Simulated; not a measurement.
## The self-interstitial Ti_i (6-fold void) in TiO2 (Pbcn) at charge +2

Wanted: the geometry of Ti_i (6-fold void) at charge +2 in TiO2 (Pbcn), and the states that it brings. We take a cell of 96 host atoms with 1 Ti put in.

Program: an electronic-structure code. Level of theory: plane-wave PAW DFT, r2SCAN; relaxation and single points of a defect supercell at fixed charge in a uniform background. Results are calculated unless marked as measured.

## Step 1: The starting structure

The cell holds 97 atoms: 33 Ti and 64 O. Its edges and angles: a = 9.092 Å, b = 11.028 Å, c = 9.789 Å, α = 90.0°, β = 90.0°, γ = 90.0°. It derives from TiO2 (space group Pbcn). Nearest the centre at fractional (0.000, 0.309, 0.375): Ti97 at 0.00 Å, O57 at 1.97 Å, O12 at 1.97 Å, O55 at 1.97 Å, O6 at 1.97 Å, O65 at 2.04 Å, O8 at 2.04 Å, Ti1 at 2.30 Å. The cell carries charge +2.

The host's dielectric constants go in as inputs: (8.12, 6.56, 7.66) for the electrons alone, (96.87, 32.60, 88.34) with the ions, computed on the host (DFPT, PBEsol, on the r2SCAN cell), and a cell off the functional's own equilibrium shifts the ionic part.

The cell's shortest repeat is 9.1 Å.

## Step 2: Relaxing the atoms, r2SCAN

Each atom starts 0.05 Å or so off its site in a random direction: a symmetric start keeps its symmetry, and would miss off-centre moves and Jahn–Teller distortions. Forces are taken at one point at (¼, ¼, ¼). The cell holds 2 electrons fewer than the neutral one, with a uniform background that keeps it neutral on the whole.

qp2.relax/input.yaml reads:

```yaml
crystal:
  lattice:
    - [4.54609151, 0.0, 0.0]
    - [0.0, 5.51384227, 0.0]
    - [0.0, 0.0, 4.89463554]
  atoms:
    - { symbol: Ti, position: [0.5, 0.67581718, 0.75] }
    - { symbol: Ti, position: [0.0, 0.82418282, 0.25] }
    - { symbol: Ti, position: [0.5, 0.32418282, 0.25] }
    - { symbol: Ti, position: [0.0, 0.17581718, 0.75] }
    - { symbol: O, position: [0.72887119, 0.61816223, 0.08083418] }
    - { symbol: O, position: [0.22887119, 0.88183777, 0.91916582] }
    - { symbol: O, position: [0.77112881, 0.88183777, 0.58083418] }
    - { symbol: O, position: [0.27112881, 0.61816223, 0.41916582] }
    - { symbol: O, position: [0.72887119, 0.38183777, 0.58083418] }
    - { symbol: O, position: [0.22887119, 0.11816223, 0.41916582] }
    - { symbol: O, position: [0.77112881, 0.11816223, 0.08083418] }
    - { symbol: O, position: [0.27112881, 0.38183777, 0.91916582] }
  supercell: [2, 2, 2]
  defects: [{ interstitial: { symbol: Ti, position: [0.0, 0.308589, 0.375] } }]
total_charge: 2
basis:
  ecutwfc: 500
  xc_grid: 2
hamiltonian:
  xc: r2scan
  pseudopotentials: { kind: paw, paw: { folder: soft_1 } }
kpoints:
  mp_grid: { grid: [1, 1, 1], shift: [0.25, 0.25, 0.25] }
scf:
  occupations: { method: fixed }
  max_iter: 100
output:
  forces: true
  charged_corrections: { epsilon: [8.12, 6.56, 7.66], static_epsilon: [96.87, 32.6, 88.34] }
relax:
  f_tol: 0.02
  max_steps: 80
  random_displacement: { amplitude: 0.05, seed: 7647 }
checkpoint:
  write: "../qp2.relax.run"
  compress: false
  write_wavefunctions: true
  write_every: 100000
```

The run is started by

```bash
$ dft run input.yaml --threads 32 --pin off --max-ram 56524MiB --backend cuda --events-out ev --progress --plain --runs-dir out --max-vram 78GiB
```

What it wrote:

```text
Engine: dft, aarch64-unknown-linux-gnu
[...]
Pseudopotential: Ti, paw, valence charge 12, recommended cutoff 500 eV (meta_gga), soft_1/Ti.paw
Pseudopotential: O, paw, valence charge 6, recommended cutoff 500 eV (meta_gga), soft_1/O.paw
Functional definition: r2SCAN
[...]
Crystal: 97 atoms, lattice volume = 981.528 Å³
Basis set: ecut = 500 eV, 24899 PW (Γ), exchange–correlation on 144×162×144 points (8 copies of the dense FFT grid, shifted against one another)
Bands: 486, of which v1, the nominal top of the filled ones, is band 389 counted from 1 (388 counted from 0)
[...]
k-points: 1
[...]
Functional: x = r2scan, c = r2scan; τ floored in thin density (d = 2e-4 eV/Å³)
[...]
SCF iter   2: F=—  HF=-119213.156245 eV  |F-HF|=—  |Δ(HF+E_count)|=   5.72e-1  Δρ=6.98e-2  dr2=5.46e1  dr2_τ=6.93e0  ethr=3.10e-3  ⟨swp⟩=3.0  Hψ=1146  notcnv=0  defer=92
[...]
SCF iter  13: F=-119204.766047 eV  HF=-119204.766047 eV  |F-HF|=1.63e-7  |Δ(HF+E_count)|=   1.47e-6  Δρ=1.54e-5  dr2=2.07e-6  dr2_τ=2.11e-7  ethr=1.29e-9  ⟨swp⟩=3.0  Hψ=1261  notcnv=0
SCF 1 converged in 13 iterations: F = -119204.766047 eV  dr2 = 2.07e-6
[...]
relax step   1: F+E_penalty+E_count = -119204.76604691 eV  Δ(F+E_penalty+E_count) = +0.000e0 eV  max|allowed force component| = 8.512e0 eV/Å  Δτ_max = 0.0000 Å  (13 SCF iters, dr2 threshold 1.00e-5 eV [...]
[...]
SCF 2 converged in 8 iterations: F = -119209.897764 eV  dr2 = 2.64e-5
[...]
relax step   4: F+E_penalty+E_count = -119210.98904896 eV  Δ(F+E_penalty+E_count) = -1.024e-1 eV  max|allowed force component| = 2.667e-1 eV/Å  Δτ_max = 0.0433 Å  (7 SCF iters, dr2 threshold 1.57e-5 e [...]
[...]
SCF 9 converged in 7 iterations: F = -119211.015938 eV  dr2 = 4.59e-7
[...]
SCF 12 converged in 2 iterations: F = -119211.019557 eV  dr2 = 1.38e-8
[...]
```

Run time: 12 s. Hardware: 1 × NVIDIA GB200 with 32 threads of Arm Neoverse V2, shared host; peak memory 2 GiB.

The steps of the relaxation:

| step | energy less that of the first step (eV) | largest force component (eV/Å) |
| --- | --- | --- |
| 1 | 0.0000 | 8.5118 |
| 2 | -5.1317 | 2.9390 |
| 3 | -6.1206 | 0.5017 |
| 4 | -6.2230 | 0.2667 |
| 5 | -6.2498 | 0.1028 |
| 6 | -6.2324 | 0.3758 |
| 7 | -6.2497 | 0.1084 |
| 8 | -6.2498 | 0.1030 |
| 9 | -6.2499 | 0.1059 |
| 10 | -6.2535 | 0.0204 |
| 11 | -6.2535 | 0.0199 |

Relaxation steps 6, 7 were tried and not accepted.

The atoms that moved most (Å, from the sites as typed, ahead of the random displacement, the mean shift of all atoms taken out):

| atom | dx | dy | dz | length |
| --- | --- | --- | --- | --- |
| Ti4 | 0.002 | -0.332 | 0.000 | 0.332 |
| Ti49 | -0.253 | -0.063 | -0.036 | 0.263 |
| Ti1 | 0.251 | -0.063 | 0.035 | 0.261 |
| Ti14 | 0.009 | 0.113 | 0.131 | 0.173 |
| Ti2 | -0.009 | 0.111 | -0.130 | 0.172 |
| Ti50 | -0.037 | 0.043 | -0.066 | 0.087 |
| Ti62 | 0.036 | 0.044 | 0.065 | 0.087 |
| Ti40 | -0.001 | 0.083 | 0.001 | 0.083 |

The largest force component ends at 0.0199 eV/Å, within the tolerance of 0.02 eV/Å. The energy fell by 6.25 eV, counted from the randomly displaced start.

Neighbours of Ti97 at the end:

| atom | distance (Å) |
| --- | --- |
| O55 | 1.954 |
| O6 | 1.955 |
| O57 | 1.964 |
| O12 | 1.965 |
| O65 | 1.984 |
| O8 | 1.986 |
| Ti49 | 2.538 |
| Ti1 | 2.541 |

## Step 3: Levels and charges at this geometry

The relaxed structure is kept and the sampling changed to a 2×2×2 shifted mesh. This run also reports how far each state near the gap is spread.

The sampling is now a 2×2×2 shifted mesh.

qp2.point/input.yaml reads:

```yaml
crystal:
  checkpoint: "../qp2.relax.run"
  host: checkpoint
total_charge: 2
basis:
  ecutwfc: 500
  xc_grid: 2
hamiltonian:
  xc: r2scan
  pseudopotentials: { kind: paw, paw: { folder: soft_1 } }
kpoints:
  mp_grid: { grid: [2, 2, 2], shift: [0.5, 0.5, 0.5] }
scf:
  occupations: { method: fermi_dirac, width: 0.01 }
  max_iter: 100
output:
  forces: true
  eigenvalues: true
  charged_corrections:
    epsilon: [8.12, 6.56, 7.66]
    static_epsilon: [96.87, 32.6, 88.34]
    defect_position: [0.0, 0.308589, 0.375]
  eigenstates: { localisation: true }
  populations: true
checkpoint:
  read: "../qp2.relax.run"
  write: "../qp2.point.run"
  compress: false
  write_wavefunctions: false
  write_every: 100000
```

What it wrote:

```text
crystal.checkpoint: the structure is that of <dir>, a `relax` run, at its step 11: its result, under r2scan at a charge of 2 e; 97 atoms read, 0 with a starting moment; crystal.structure_sha256 for th [...]
[...]
Crystal: 97 atoms, lattice volume = 981.528 Å³
Basis set: ecut = 500 eV, 24899 PW (Γ), exchange–correlation on 144×162×144 points (8 copies of the dense FFT grid, shifted against one another)
Bands: 486, of which v1, the nominal top of the filled ones, is band 389 counted from 1 (388 counted from 0)
[...]
SCF iter   2: F=—  HF=-119211.023980 eV  |F-HF|=—  |Δ(HF+E_count)|=   4.08e-3  Δρ=1.52e-4  dr2=1.65e-4  dr2_τ=2.14e-5  ethr=1.61e-7  ⟨swp⟩=2.0  Hψ=3088  notcnv=0
[...]
SCF iter   7: F=—  HF=-119211.026788 eV  |F-HF|=—  |Δ(HF+E_count)|=   2.49e-8  Δρ=2.95e-6  dr2=1.04e-7  dr2_τ=8.57e-9  ethr=1.29e-11  ⟨swp⟩=4.0  Hψ=5076  notcnv=0
SCF iter   8: F=-119211.026788 eV  HF=-119211.026788 eV  |F-HF|=3.49e-9  |Δ(HF+E_count)|=   7.26e-9  Δρ=1.13e-6  dr2=1.30e-8  dr2_τ=1.01e-9  ethr=1.29e-11  ⟨swp⟩=3.0  Hψ=4948  notcnv=0
SCF 1 converged in 8 iterations: F = -119211.026788 eV  dr2 = 1.30e-8
[...]
SCF converged after 8 iterations
Free energy (F): -119211.026788 eV
[...]
--- Löwdin populations: 97 sites ---
[...]
spilling = 0.003181 (of n_electrons = 778.000000)
[...]
```

It took 4.5 s on 1 × NVIDIA GB200 with 32 threads; peak memory 2.8 GiB.

In the SCF lines HF is the Harris–Foulkes energy and dr2 the Hartree energy of the density residual, in eV; the loop may stop once dr2 is under the threshold and the program's other checks hold. Hψ counts applications of the Hamiltonian.

Under r2SCAN at a 2×2×2 shifted mesh the largest force component on this structure is 0.04 eV/Å.

States next to the filling edge at the first k-point, on the run's own zero (eigenstates.tsv). The participation number counts the atoms that a state is spread over, of 97; bands count from 0.

| spin | band | energy (eV) | occupation | participation | largest share on | share |
| --- | --- | --- | --- | --- | --- | --- |
| both | 383 | 8.589 | 2.00 | 41.8 | O24 | 0.06 |
| both | 384 | 8.608 | 2.00 | 41.7 | O53 | 0.07 |
| both | 385 | 8.627 | 2.00 | 43.7 | O78 | 0.05 |
| both | 386 | 8.654 | 2.00 | 42.0 | O29 | 0.04 |
| both | 387 | 8.715 | 2.00 | 56.2 | O21 | 0.03 |
| both | 388 | 11.376 | 2.00 | 11.1 | Ti97 | 0.23 |
| both | 389 | 11.952 | 0.00 | 22.9 | Ti4 | 0.14 |
| both | 390 | 12.033 | 0.00 | 32.3 | Ti4 | 0.09 |
| both | 391 | 12.042 | 0.00 | 30.8 | Ti74 | 0.07 |
| both | 392 | 12.060 | 0.00 | 38.0 | Ti75 | 0.05 |
| both | 393 | 12.096 | 0.00 | 35.0 | Ti61 | 0.07 |

Under r2SCAN at the first k-point of a 2×2×2 shifted mesh, the highest filled state is spread over 11 of 97 atoms, and the lowest empty one, 0.58 eV above it, is spread over 23 of 97 atoms.

From the caveats of place-levels on the r2SCAN run of this state at a 2×2×2 shifted mesh, each cut to its opening words:

- charge +2: it parts from the run at its places by a charge that spreads by about 4.3 Å along one vector (1.9 Å or more is wide), by its potential at epsilon [8.12, 6.56, [...]
- charge +2: its displacements don't fall off away from the defect: farther atoms stand 0.02 Å off the host's places

## Step 4: Results

* charge: +2
* total moment: none, the run has no spin polarisation
* energy gained in the first finished relaxation of this state as set up: 6.25 eV, from the start as set up
* largest displacement from the places given at the start: 0.33 Å
* neighbours of Ti97: O 1.95, O 1.96, O 1.96, O 1.97, O 1.98, O 1.99 Å
* highest filled state at the first k-point: spread over 11 of 97 atoms
* lowest empty state at the first k-point: 0.58 eV above it, spread over 23 of 97 atoms

In words: At charge +2 the cell relaxes by 6.25 eV from its start (a figure that depends in part on that start) in its first finished relaxation; after the last one (r2SCAN) atoms stand up to 0.33 Å from the places given at the start; at the first k-point the highest filled state is spread over 11 of 97 atoms and the lowest empty one lies 0.58 eV above it. place-levels (r2SCAN) holds charge +2 at 0 μB (lowest) and 2 μB (0.14 eV over the lowest), and puts (+3/+2) at 2.69 eV and (+2/+1) at 2.93 eV above the valence top, with a gap of 3.05 eV. The energy fell by 6.254 eV from the randomly displaced start; against the sites as typed, Ti4 ends farthest off, by 0.33 Å, once the mean shift is taken out. Against a neutral run at the same places, place-levels reads the difference in charge as wide (4.29 Å where it is widest against the cell, wide from 1.91 Å); the carrier so read can be that of either run. Keep in mind: r2SCAN makes the gap too small and tends to spread out bound carriers.

[Logs are printed without paths, hosts, clocks, repeated set-up lines and the standing remarks that a program may print on its own settings, such as how far it seeks lower states.]

[Hosts, paths, dates, database ids (printed as entryN), source tags and the programs' standing remarks are cut or masked in the printed files.]

[A defect's name tells the site on which it was built; relaxed atoms can leave that site.]

[For some hosts the program warned that the k-mesh of the response run may be too coarse for force constants and the static dielectric constant; such warnings are not shown here.]
